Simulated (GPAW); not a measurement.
# Cost against accuracy in the optics of AlP

Settings are changed, step by step, from a base run on AlP. The cell comes from an older database entry, whose edges can differ from later determinations, mostly by under a per cent.

Main program and level: GPAW 26.7.0; DFT, PBE, plane-wave PAW (GPAW data sets), scalar-relativistic, RPA, optical limit.

The database entry behind the starting cell differs from later determinations by our own check (0.1 to 0.3 % short, probably kX units), so it need not match the best structure at ambient conditions.

## Step 1: Set-up

Symmetry: F-43m, No. 216, cubic system. Conventional cell: a = 5.451 Å, b = 5.451 Å, c = 5.451 Å, α = 90.00°, β = 90.00°, γ = 90.00°. Nearest to P lie 4 Al at 2.36 Å. Nearest to Al lie 4 P at 2.36 Å. Farther neighbours are not listed.

As a file:

```cif
data_structure
_symmetry_space_group_name_H-M 'F-43m'
_symmetry_Int_Tables_number 216
_cell_length_a 5.4510
_cell_length_b 5.4510
_cell_length_c 5.4510
_cell_angle_alpha 90.000
_cell_angle_beta 90.000
_cell_angle_gamma 90.000
_cell_volume 161.97
loop_
_atom_site_label
_atom_site_type_symbol
_atom_site_symmetry_multiplicity
_atom_site_Wyckoff_symbol
_atom_site_fract_x
_atom_site_fract_y
_atom_site_fract_z
_atom_site_occupancy
P1 P 4 c 0.25000 0.25000 0.25000 1
Al1 Al 4 a 0.00000 0.00000 0.00000 1
```

## Step 2: Ground state

The self-consistent density comes first; it also tells whether there is a gap, which decides the occupations and the need for a Drude term.

This step: DFT, PBE, plane-wave PAW (GPAW data sets), scalar-relativistic, ground state (GPAW 26.7.0).

Input file gs.py:

```python
from ase import Atoms
from ase.dft.bandgap import bandgap
from gpaw import GPAW, PW, FermiDirac

atoms = Atoms(['P', 'Al'],
              cell=[[0.00000000, 2.72550000, 2.72550000],
                    [2.72550000, 0.00000000, 2.72550000],
                    [2.72550000, 2.72550000, 0.00000000]],
              scaled_positions=[[0.75000000, 0.75000000, 0.75000000],
                                [0.00000000, 0.00000000, 0.00000000]],
              pbc=[True, True, True])
atoms.calc = GPAW(mode=PW(450), xc='PBE', kpts={'size': (7, 7, 7), 'gamma': True},
                  occupations=FermiDirac(0.05), maxiter=150, txt='gs.txt')
print('energy (eV)', atoms.get_potential_energy())
print('Fermi level (eV)', atoms.calc.get_fermi_level())
print('valence electrons', atoms.calc.get_number_of_electrons())
print('gap (eV)', bandgap(atoms.calc, output=None)[0])
print('direct gap (eV)', bandgap(atoms.calc, direct=True, output=None)[0])
atoms.calc.write('gs.gpw')
```

Started as:

```
$ OMP_NUM_THREADS=1 python gs.py
```

Numbers of over 12 decimals in the logs are rounded to 6 here.

Output:

```text
__  _  _
 | _ |_)|_||  |
 |__||  | ||/\| - 26.7.0

Versions:
  Python: 3.12.14
  ASE:    3.29.0
  Numpy:  2.5.5
  Scipy:  1.18.1
  Libxc:  7.0.0

Input parameters:
  mode=PW(ecut=450.000000),
  kpts=MonkhorstPack(size=(7, 7, 7), gamma=True),
  maxiter=150,
  occupations=Occupations(name='fermi-dirac', width=0.05, fixmagmom=False),
  xc=XC(name='PBE')

Diagonalizing LCAO Hamiltonian
Converting LCAO to pw mode

[...]
|          6 |         8.862 |     0.000 |
|          7 |         8.862 |     0.000 |

Gap: 1.696 eV
Transition (v -> c):
  (s=0, k=0, n=3, [0.00, 0.00, 0.00]) -> (s=0, k=16, n=4, [0.43, 0.43, 0.00])
Direct/indirect transitions are different
Direct gap: 3.343 eV
Transition at: (s=0, k=0, n=3, [0.00, 0.00, 0.00])

--- standard output ---
energy (eV) -10.322942
Fermi level (eV) 5.133097
valence electrons 8.0
gap (eV) 1.696201
direct gap (eV) 3.343292
[key lines of the parts left out:]
Converged in 8 steps
Free energy:     -10.322942
dipole moment: (-6.402237, -6.402237, -6.402237)  # |e|*Ang
```

Run time: 2.8 s. Hardware: 1 thread of Arm Neoverse V2, shared host; peak memory 0.13 GiB.

Numbers from this step:

* energy: -10.32 eV
* Fermi energy: 5.133 eV
* gap on the k-mesh: 1.696 eV
* direct gap on the mesh: 3.343 eV
* electrons: 8

There is a gap, 1.70 eV on this mesh (points off the mesh can give less), so no carriers' term is needed.

## Step 3: Bands for the response

The response needs many more empty bands than the density does.

This step: DFT, PBE, plane-wave PAW (GPAW data sets), scalar-relativistic, bands at fixed density (GPAW 26.7.0).

Input file nscf.py:

```python
from ase.dft.bandgap import bandgap
from gpaw import GPAW, FermiDirac

calc = GPAW('gs.gpw').fixed_density(kpts={'size': (16, 16, 16), 'gamma': True}, nbands=32, convergence={'bands': 26},
                                    occupations=FermiDirac(0.001), txt='nscf.txt')
print('gap (eV)', bandgap(calc, output=None)[0])
print('direct gap (eV)', bandgap(calc, direct=True, output=None)[0])
print('top band over the Fermi level (eV)', min(calc.get_eigenvalues(kpt=k)[25] for k in range(len(calc.get_ibz_k_points()))) - calc.get_fermi_level())
calc.write('full.gpw', mode='all')
```

Started as:

```
$ OMP_NUM_THREADS=1 python nscf.py
```

Output:

```text
Diagonalizing LCAO Hamiltonian
Converting LCAO to pw mode
convergence criteria:
- Maximum integral of absolute [eigenst]ate change: 4e-08 eV^2 / valence electron
maximum number of iterations: 150

SCF iterations
|iter     |      energy | eigst |  dens |
|iter:   1||             | +3.43 |       |
|iter:   2||             | +1.68 |       |
|iter:   3||             | -0.47 |       |
[...]
|iter:   7||             | -6.23 |       |
|iter:   8||             | -7.21 |       |
|iter:   9||             | -7.77c|       |
SCF steps: 9
  __  _  _
 | _ |_)|_||  |
 |__||  | ||/\| - 26.7.0

Versions:
  Python: 3.12.14
  ASE:    3.29.0
  Numpy:  2.5.5
  Scipy:  1.18.1
  Libxc:  7.0.0

Input parameters:
  mode=PW(ecut=450.000000),
  convergence={'bands': 26},
  gpts=array([20, 20, 20]),
  kpts=MonkhorstPack(size=(16, 16, 16), gamma=True),
  maxiter=150,
  nbands=32,
  occupations=Occupations(name='fermi-dirac', width=0.001, fixmagmom=False),
  parallel={},
  xc=XC(name='PBE')

--- standard output ---
gap (eV) 1.566568
direct gap (eV) 3.343292
top band over the Fermi level (eV) 28.354092
```

Wall time 48 s (1 thread); peak memory 0.22 GiB.

This step gave:

| Quantity | Value |
| --- | --- |
| gap on the k-mesh | 1.567 eV |

## Step 4: Dielectric function, RPA

Transitions between filled and empty bands, summed over the zone, give the optical response, so mesh, band count and broadening shape it.

The induced potential is part of this response.

This step: DFT, PBE, plane-wave PAW (GPAW data sets), scalar-relativistic, RPA, optical limit (GPAW 26.7.0).

Input file df.py:

```python
from gpaw.response.df import DielectricFunction

df = DielectricFunction('full.gpw', frequencies={'type': 'nonlinear', 'domega0': 0.03, 'omega2': 8},
                        ecut=50,
                        eta=0.15,
                        nbands=26,
                        txt='df.txt')
for direction in ['x']:
    df.get_dielectric_function(xc='RPA', direction=direction, filename=f'df_{direction}.csv')
```

Started as:

```
$ OMP_NUM_THREADS=1 python df.py
```

Output:

```text
Using integrator: PointIntegrator
NonLinearFrequencyDescriptor(from 0.000 to 45.181 eV, 452 points)
Nonperiodic BCs:  [False False False]
Using integrator: PointIntegrator
NonLinearFrequencyDescriptor(from 0.000 to 45.181 eV, 452 points)
Nonperiodic BCs:  [False False False]

Calculating chi0 body with:
    Ground state adapter containing:
    Number of spins: 1
    Number of kpoints: 4096
    Number of irreducible kpoints: 145
    Number of completely occupied states: 4
    Number of partially occupied states: 4

    Linear response parametrization:
    q_c: [0.0, 0.0, 0.0]
[...]
Calculating chi0 optical extensions with:
    Ground state adapter containing:
    Number of spins: 1
    Number of kpoints: 4096
    Number of irreducible kpoints: 145
    Number of completely occupied states: 4
    Number of partially occupied states: 4

    Linear response parametrization:
    Number of frequency points: 452
    Planewave cutoff: 50.0
    Number of bands: 26
    Number of planewaves: 27
    Broadening (eta): 0.15
Integrating chi0 head and wings.

Symmetries of q_c:
    Direct symmetries (Uq -> q): 24
    Indirect symmetries (TUq -> q): 24
In total 48 allowed symmetries.

145 groups of equivalent kpoints. 96.4599609375% reduction.

Integral kind: spectral function wings
```

The job ended after 5.9 s (1 thread; peak memory 0.22 GiB).

Read-outs, printed or worked out from the files:

```
electronic dielectric constant ε∞, mean over x, y and z (by symmetry where fewer were run) : 7.601
main peak of Im epsilon, first axis                                                        : 4.484 eV
centre of weight of the strongest loss peak in the window                                  : 16.72 eV
```

Values under the direct gap are tails of Lorentzian lines. The Im ε, E ∥ x by photon energy; read off at these points:

```tsv
photon energy (eV)	Im ε, E ∥ x
0.0	0
1.0	0.0883
2.0	0.247
3.0	0.856
4.0	12.5
4.5	22.4
5.0	15.5
6.0	9.52
7.0	5.06
8.0	3.37
9.0	2.36
10.0	1.63
11.0	1.22
12.0	0.737
13.0	0.650
14.0	0.396
15.0	0.339
16.0	0.317
17.0	0.312
18.0	0.247
19.0	0.177
```

The Im ε, E ∥ x has its highest peak at 4.47 eV. 

## Step 5: Tetrahedron sum

Tetrahedron integration interpolates energies linearly between mesh points.

df.py: that of step 4 with these lines changed.

```diff
@@ -6,2 +6,3 @@
                         nbands=26,
+                        integrationmode='tetrahedron integration',
                         txt='df.txt')
```

Started as:

```
$ OMP_NUM_THREADS=1 python df.py
```

Output:

```text
Using integrator: TetrahedronIntegrator
NonLinearFrequencyDescriptor(from 0.000 to 45.181 eV, 452 points)
Nonperiodic BCs:  [False False False]
Using integrator: TetrahedronIntegrator
NonLinearFrequencyDescriptor(from 0.000 to 45.181 eV, 452 points)
Nonperiodic BCs:  [False False False]

Calculating chi0 body with:
    Ground state adapter containing:
    Number of spins: 1
    Number of kpoints: 4096
    Number of irreducible kpoints: 145
    Number of completely occupied states: 4
    Number of partially occupied states: 4

    Linear response parametrization:
[...]
Calculating chi0 optical extensions with:
    Ground state adapter containing:
    Number of spins: 1
    Number of kpoints: 4096
    Number of irreducible kpoints: 145
    Number of completely occupied states: 4
    Number of partially occupied states: 4

    Linear response parametrization:
    Number of frequency points: 452
    Planewave cutoff: 50.0
    Number of bands: 26
    Number of planewaves: 27
    Broadening (eta): 0.15
Integrating chi0 head and wings.

Symmetries of q_c:
    Direct symmetries (Uq -> q): 24
    Indirect symmetries (TUq -> q): 24
In total 48 allowed symmetries.

145 groups of equivalent kpoints. 96.4599609375% reduction.
```

Wall time 8.7 s (1 thread); peak memory 0.22 GiB.

Numbers from this step:

```
electronic dielectric constant ε∞, mean over x, y and z (by symmetry where fewer were run) : 7.540
main peak of Im epsilon, first axis                                                        : 4.589 eV
```

The tetrahedron sum gives smoother curves; where it departs from the point sum, at least one of the two isn't converged on this mesh.

The runs together. Im ε against photon energy; read off at these points:

```tsv
photon energy (eV)	base run	tetrahedron sum
0.0	0	0
1.0	0.0883	0.0847
2.0	0.247	0.234
3.0	0.856	0.757
4.0	12.5	11.7
4.5	22.4	22.2
4.6	21.5	22.9
5.0	15.5	15.4
6.0	9.52	9.38
7.0	5.06	5.24
8.0	3.37	3.38
9.0	2.36	2.48
10.0	1.63	1.71
11.0	1.22	1.22
12.0	0.737	0.786
13.0	0.650	0.588
14.0	0.396	0.413
15.0	0.339	0.344
16.0	0.317	0.322
17.0	0.312	0.317
18.0	0.247	0.233
19.0	0.177	0.193
```

ε∞ goes from 7.60 to 7.54 and the main peak goes from 4.48 to 4.59 eV, at about the same cost with the bands' step included (this step alone took 8.7 s, against 5.9 s).

## Step 6: Local-field cutoff, 15 eV

Local fields come from the short-wavelength part of the response; the cutoff sets how many plane waves describe it.

Input file df.py:

```python
from gpaw.response.df import DielectricFunction

df = DielectricFunction('full.gpw', frequencies={'type': 'nonlinear', 'domega0': 0.03, 'omega2': 8},
                        ecut=15,
                        eta=0.15,
                        nbands=26,
                        txt='df.txt')
for direction in ['x']:
    df.get_dielectric_function(xc='RPA', direction=direction, filename=f'df_{direction}.csv')
```

Started as:

```
$ OMP_NUM_THREADS=1 python df.py
```

Output:

```text
Using integrator: PointIntegrator
NonLinearFrequencyDescriptor(from 0.000 to 45.181 eV, 452 points)
Nonperiodic BCs:  [False False False]
Using integrator: PointIntegrator
NonLinearFrequencyDescriptor(from 0.000 to 45.181 eV, 452 points)
Nonperiodic BCs:  [False False False]

Calculating chi0 body with:
    Ground state adapter containing:
    Number of spins: 1
    Number of kpoints: 4096
    Number of irreducible kpoints: 145
    Number of completely occupied states: 4
    Number of partially occupied states: 4

    Linear response parametrization:
    q_c: [0.0, 0.0, 0.0]
[...]
Calculating chi0 optical extensions with:
    Ground state adapter containing:
    Number of spins: 1
    Number of kpoints: 4096
    Number of irreducible kpoints: 145
    Number of completely occupied states: 4
    Number of partially occupied states: 4

    Linear response parametrization:
    Number of frequency points: 452
    Planewave cutoff: 15.0
    Number of bands: 26
    Number of planewaves: 1
    Broadening (eta): 0.15
Integrating chi0 head and wings.

Symmetries of q_c:
    Direct symmetries (Uq -> q): 24
    Indirect symmetries (TUq -> q): 24
In total 48 allowed symmetries.

145 groups of equivalent kpoints. 96.4599609375% reduction.

Integral kind: spectral function wings
```

Elapsed: 5.5 s, on 1 thread; peak memory 0.21 GiB.

This step gave:

- electronic dielectric constant ε∞, mean over x, y and z (by symmetry where fewer were run): 8.638
- main peak of Im epsilon, first axis: 4.456 eV
- centre of weight of the strongest loss peak in the window: 17.05 eV

The local-field cutoff is low, so local fields may not be converged.

The runs together. Table of Im ε by photon energy; read off at these points:

```tsv
photon energy (eV)	base run	local-field cutoff, 15 eV
0.0	0	0
0.5	0.0410	0.0493
1.0	0.0883	0.106
1.5	0.151	0.182
2.0	0.247	0.298
2.5	0.423	0.512
3.0	0.856	1.03
3.5	3.15	3.72
4.0	12.5	15.3
4.5	22.4	28.3
5.0	15.5	17.3
5.5	11.6	15.0
6.0	9.52	11.1
6.5	6.16	6.65
7.0	5.06	5.29
7.5	4.11	4.21
8.0	3.37	3.50
8.5	2.67	2.47
9.0	2.36	2.19
9.5	2.03	1.73
10.0	1.63	1.34
10.5	1.37	1.02
11.0	1.22	0.861
11.5	0.952	0.650
12.0	0.737	0.547
12.5	0.650	0.504
13.0	0.650	0.425
13.5	0.444	0.311
14.0	0.396	0.316
14.5	0.397	0.298
15.0	0.339	0.272
15.5	0.327	0.243
16.0	0.317	0.222
16.5	0.329	0.207
17.0	0.312	0.160
17.5	0.261	0.138
18.0	0.247	0.133
18.5	0.240	0.111
19.0	0.177	0.0814
19.5	0.170	0.0847
```

ε∞ goes from 7.60 to 8.64, the main peak goes from 4.48 to 4.46 eV and the centre of weight of the strongest loss peak goes from 16.7 to 17.0 eV, at about the same cost with the bands' step included (this step alone took 5.5 s, against 5.9 s).

## Step 7: Broadening, 0.3 eV

The broadening is typed; it stands in for lifetimes and for the finite mesh, and it sets peak heights.

df.py: that of step 6 with these lines changed.

```diff
@@ -3,4 +3,4 @@
 df = DielectricFunction('full.gpw', frequencies={'type': 'nonlinear', 'domega0': 0.03, 'omega2': 8},
-                        ecut=15,
-                        eta=0.15,
+                        ecut=50,
+                        eta=0.3,
                         nbands=26,
```

Started as:

```
$ OMP_NUM_THREADS=1 python df.py
```

Output:

```text
Using integrator: PointIntegrator
NonLinearFrequencyDescriptor(from 0.000 to 45.181 eV, 452 points)
Nonperiodic BCs:  [False False False]
Using integrator: PointIntegrator
NonLinearFrequencyDescriptor(from 0.000 to 45.181 eV, 452 points)
Nonperiodic BCs:  [False False False]

Calculating chi0 body with:
    Ground state adapter containing:
    Number of spins: 1
    Number of kpoints: 4096
    Number of irreducible kpoints: 145
    Number of completely occupied states: 4
    Number of partially occupied states: 4

    Linear response parametrization:
    q_c: [0.0, 0.0, 0.0]
[...]
Calculating chi0 optical extensions with:
    Ground state adapter containing:
    Number of spins: 1
    Number of kpoints: 4096
    Number of irreducible kpoints: 145
    Number of completely occupied states: 4
    Number of partially occupied states: 4

    Linear response parametrization:
    Number of frequency points: 452
    Planewave cutoff: 50.0
    Number of bands: 26
    Number of planewaves: 27
    Broadening (eta): 0.3
Integrating chi0 head and wings.

Symmetries of q_c:
    Direct symmetries (Uq -> q): 24
    Indirect symmetries (TUq -> q): 24
In total 48 allowed symmetries.

145 groups of equivalent kpoints. 96.4599609375% reduction.

Integral kind: spectral function wings
```

The job ended after 5.7 s (1 thread; peak memory 0.22 GiB).

Numbers from this step:

| Item | Value |
| --- | --- |
| electronic dielectric constant ε∞, mean over x, y and z (by symmetry where fewer were run) | 7.583 |
| main peak of Im epsilon, first axis | 4.537 eV |
| centre of weight of the strongest loss peak in the window | 16.73 eV |

The runs together. Table of Im ε by photon energy; read off at these points:

```tsv
photon energy (eV)	base run	broadening, 0.3 eV
0.0	0	0
0.5	0.0410	0.0815
1.0	0.0883	0.175
1.5	0.151	0.299
2.0	0.247	0.488
2.5	0.423	0.828
3.0	0.856	1.62
3.5	3.15	4.38
4.0	12.5	11.5
4.5	22.4	17.9
5.0	15.5	14.2
5.5	11.6	10.9
6.0	9.52	9.02
6.5	6.16	6.52
7.0	5.06	5.13
7.5	4.11	4.14
8.0	3.37	3.43
8.5	2.67	2.79
9.0	2.36	2.40
9.5	2.03	2.07
10.0	1.63	1.72
10.5	1.37	1.44
11.0	1.22	1.24
11.5	0.952	0.995
12.0	0.737	0.802
12.5	0.650	0.716
13.0	0.650	0.651
13.5	0.444	0.496
14.0	0.396	0.443
14.5	0.397	0.419
15.0	0.339	0.370
15.5	0.327	0.353
16.0	0.317	0.337
16.5	0.329	0.337
17.0	0.312	0.318
17.5	0.261	0.278
18.0	0.247	0.258
18.5	0.240	0.241
19.0	0.177	0.196
19.5	0.170	0.180
```

ε∞ goes from 7.60 to 7.58, the main peak goes from 4.48 to 4.54 eV and the centre of weight of the strongest loss peak stays at 16.7 eV, at about the same cost with the bands' step included (this step alone took 5.7 s, against 5.9 s).

## Step 8: Bootstrap kernel with scissors of 1 eV

The bootstrap kernel takes its long-range strength from the dielectric function itself, with no typed parameter.

This step: DFT, PBE, plane-wave PAW (GPAW data sets), scalar-relativistic, linear-response TDDFT with the bootstrap kernel, optical limit (GPAW 26.7.0).

Input file df.py:

```python
from gpaw.response.df import DielectricFunction

df = DielectricFunction('full.gpw', frequencies={'type': 'nonlinear', 'domega0': 0.03, 'omega2': 8},
                        ecut=50,
                        eta=0.15,
                        nbands=26,
                        eshift=1,
                        txt='df.txt')
for direction in ['x']:
    df.get_dielectric_function(xc='Bootstrap', direction=direction, filename=f'df_{direction}.csv')
```

Started as:

```
$ OMP_NUM_THREADS=1 python df.py
```

Output:

```text
Using integrator: PointIntegrator
NonLinearFrequencyDescriptor(from 0.000 to 45.181 eV, 452 points)
Nonperiodic BCs:  [False False False]
Using integrator: PointIntegrator
NonLinearFrequencyDescriptor(from 0.000 to 45.181 eV, 452 points)
Nonperiodic BCs:  [False False False]

Calculating chi0 body with:
    Ground state adapter containing:
    Number of spins: 1
    Number of kpoints: 4096
    Number of irreducible kpoints: 145
    Number of completely occupied states: 4
    Number of partially occupied states: 4

    Linear response parametrization:
    q_c: [0.0, 0.0, 0.0]
[...]
Calculating chi0 optical extensions with:
    Ground state adapter containing:
    Number of spins: 1
    Number of kpoints: 4096
    Number of irreducible kpoints: 145
    Number of completely occupied states: 4
    Number of partially occupied states: 4

    Linear response parametrization:
    Number of frequency points: 452
    Planewave cutoff: 50.0
    Number of bands: 26
    Number of planewaves: 27
    Broadening (eta): 0.15
Integrating chi0 head and wings.

Symmetries of q_c:
    Direct symmetries (Uq -> q): 24
    Indirect symmetries (TUq -> q): 24
In total 48 allowed symmetries.

145 groups of equivalent kpoints. 96.4599609375% reduction.

Integral kind: spectral function wings
```

It took 5.8 s on 1 thread; peak memory 0.22 GiB.

Numbers from this step:

* electronic dielectric constant ε∞, mean over x, y and z (by symmetry where fewer were run): 7.336
* main peak of Im epsilon, first axis: 5.305 eV

The runs together. Table of Im ε by photon energy; read off at these points:

```tsv
photon energy (eV)	base run	bootstrap kernel with scissors of 1 eV
0.00	0	0
0.50	0.0410	0.0297
1.00	0.0883	0.0627
1.50	0.151	0.103
2.00	0.247	0.158
2.50	0.423	0.240
3.00	0.856	0.380
3.50	3.15	0.664
4.00	12.5	1.47
4.50	22.4	6.83
5.00	15.5	24.9
5.32	10.5	28.5
5.50	11.6	23.0
6.00	9.52	11.7
6.50	6.16	10.1
7.00	5.06	7.85
7.50	4.11	4.97
8.00	3.37	4.19
8.50	2.67	3.52
9.00	2.36	2.94
9.50	2.03	2.34
10.00	1.63	2.12
10.50	1.37	1.83
11.00	1.22	1.48
11.50	0.952	1.26
12.00	0.737	1.12
12.50	0.650	0.884
13.00	0.650	0.696
13.50	0.444	0.619
14.00	0.396	0.618
14.50	0.397	0.428
15.00	0.339	0.384
15.50	0.327	0.386
16.00	0.317	0.331
16.50	0.329	0.321
17.00	0.312	0.313
17.50	0.261	0.327
18.00	0.247	0.309
18.50	0.240	0.258
19.00	0.177	0.246
19.50	0.170	0.237
```

ε∞ goes from 7.60 to 7.34 and the main peak goes from 4.48 to 5.30 eV, at about the same cost with the bands' step included (this step alone took 5.8 s, against 5.9 s). Kernel and scissors change together here, so their effects are mixed.

(Part 1 of 2 ends here.)

[Machine, clock and banner lines and Python warnings are left out of the logs.]

[Logs are printed without paths, hosts, clocks, repeated set-up lines and the standing remarks that a program may print on its own settings, such as how far it seeks lower states.]

[Hosts, paths, dates, database ids (printed as entryN), source tags and the programs' standing remarks are cut or masked in the printed files.]
